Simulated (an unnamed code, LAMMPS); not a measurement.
## Glassy 57SiO2-27Al2O3-16BaO (mol %) (149 atoms): a reference run and its variants

Density of this cell: 3.22 g/cm³. The cell holds 149 atoms: 25 Si, 24 Al, 7 Ba and 93 O. Cell: a = 12.514 Å, b = 12.514 Å, c = 12.514 Å, α = 90.0°, β = 90.0°, γ = 90.0°. 149 atoms (25 Si, 24 Al, 7 Ba, 93 O) placed at random at 3.22 g/cm³, melted at 4000 K for 10 ps at fixed volume with the Morse and Coulomb pair potential with partial charges (Pedone, Malavasi, Menziani, Cormack and Segre, J. Phys. Chem. B 110, 11780 (2006)). Quenched from 4000 K to 300 K at 25 K/ps and fixed volume, held 5 ps.

Geometry: as built.

Reference run: Kohn-Sham DFT, PBE, PAW (set soft_2), plane waves (unnamed code), cutoff 420 eV, Γ point, fixed occupations.

- r.m.s. force component: 1.322 eV/Å
- pressure: 5.112 GPa
- gap (highest filled to lowest empty level): 3.343 eV
- SCF cycles: 9
- time: 29 s on 8 threads of Arm Neoverse V2, shared host

**Question.** The same geometry is run again with each of these changes. How far do the results move, and how long does each run take?
- charge +1 (smearing 0.025 eV, spin polarised)
- own harder PAW set (930 eV)
- cutoff 300 eV
- cutoff 200 eV

Each row is set against the plane-wave reference (Kohn-Sham DFT, PBE, PAW (set soft_2), plane waves; r.m.s. force component 1.32 eV/Å). Energies are set beside the reference only for runs with its functional, potentials and electron count. The program adds a Pulay correction for the finite basis to its stress, so pressure follows the cutoff otherwise than in a code without one. Times are for 8 threads of Arm Neoverse V2, shared host. The reference's time includes ELF and grids, which some other runs skip.

| run | Δ force, r.m.s. (meV/Å) | share of r.m.s. force (%) | Δ energy (meV/atom) | Δ pressure (GPa) | Δ gap (eV) | cycles | time | host memory (GiB) |
| --- | --- | --- | --- | --- | --- | --- | --- | --- |
| reference | - | - | - | - | - | 9 | 29 s | 3.1 |
| charge +1 (smearing 0.025 eV, spin polarised) | 158 | 12.0 | - | - | - | 30 | 92 s | 5.3 |
| own harder PAW set (930 eV) | 7.41 | 0.560 | - | -0.0352 | 0.0093 | 13 | 1.9 min | 10 |
| cutoff 300 eV | 37.2 | 2.81 | 291 | 0.0863 | -0.0337 | 10 | 18 s | 2.0 |
| cutoff 200 eV | 415 | 31.4 | 4280 | 4.54 | -0.469 | 11 | 13 s | 1.4 |

The change to own harder PAW set (930 eV) moves the forces by 7.4 meV/Å r.m.s. (0.56 %). Among numerical settings the force difference runs from 37 meV/Å (cutoff 300 eV) to 415 meV/Å (cutoff 200 eV). 

[Hosts, paths, dates, database ids (printed as entryN), source tags and the programs' standing remarks are cut or masked in the printed files.]
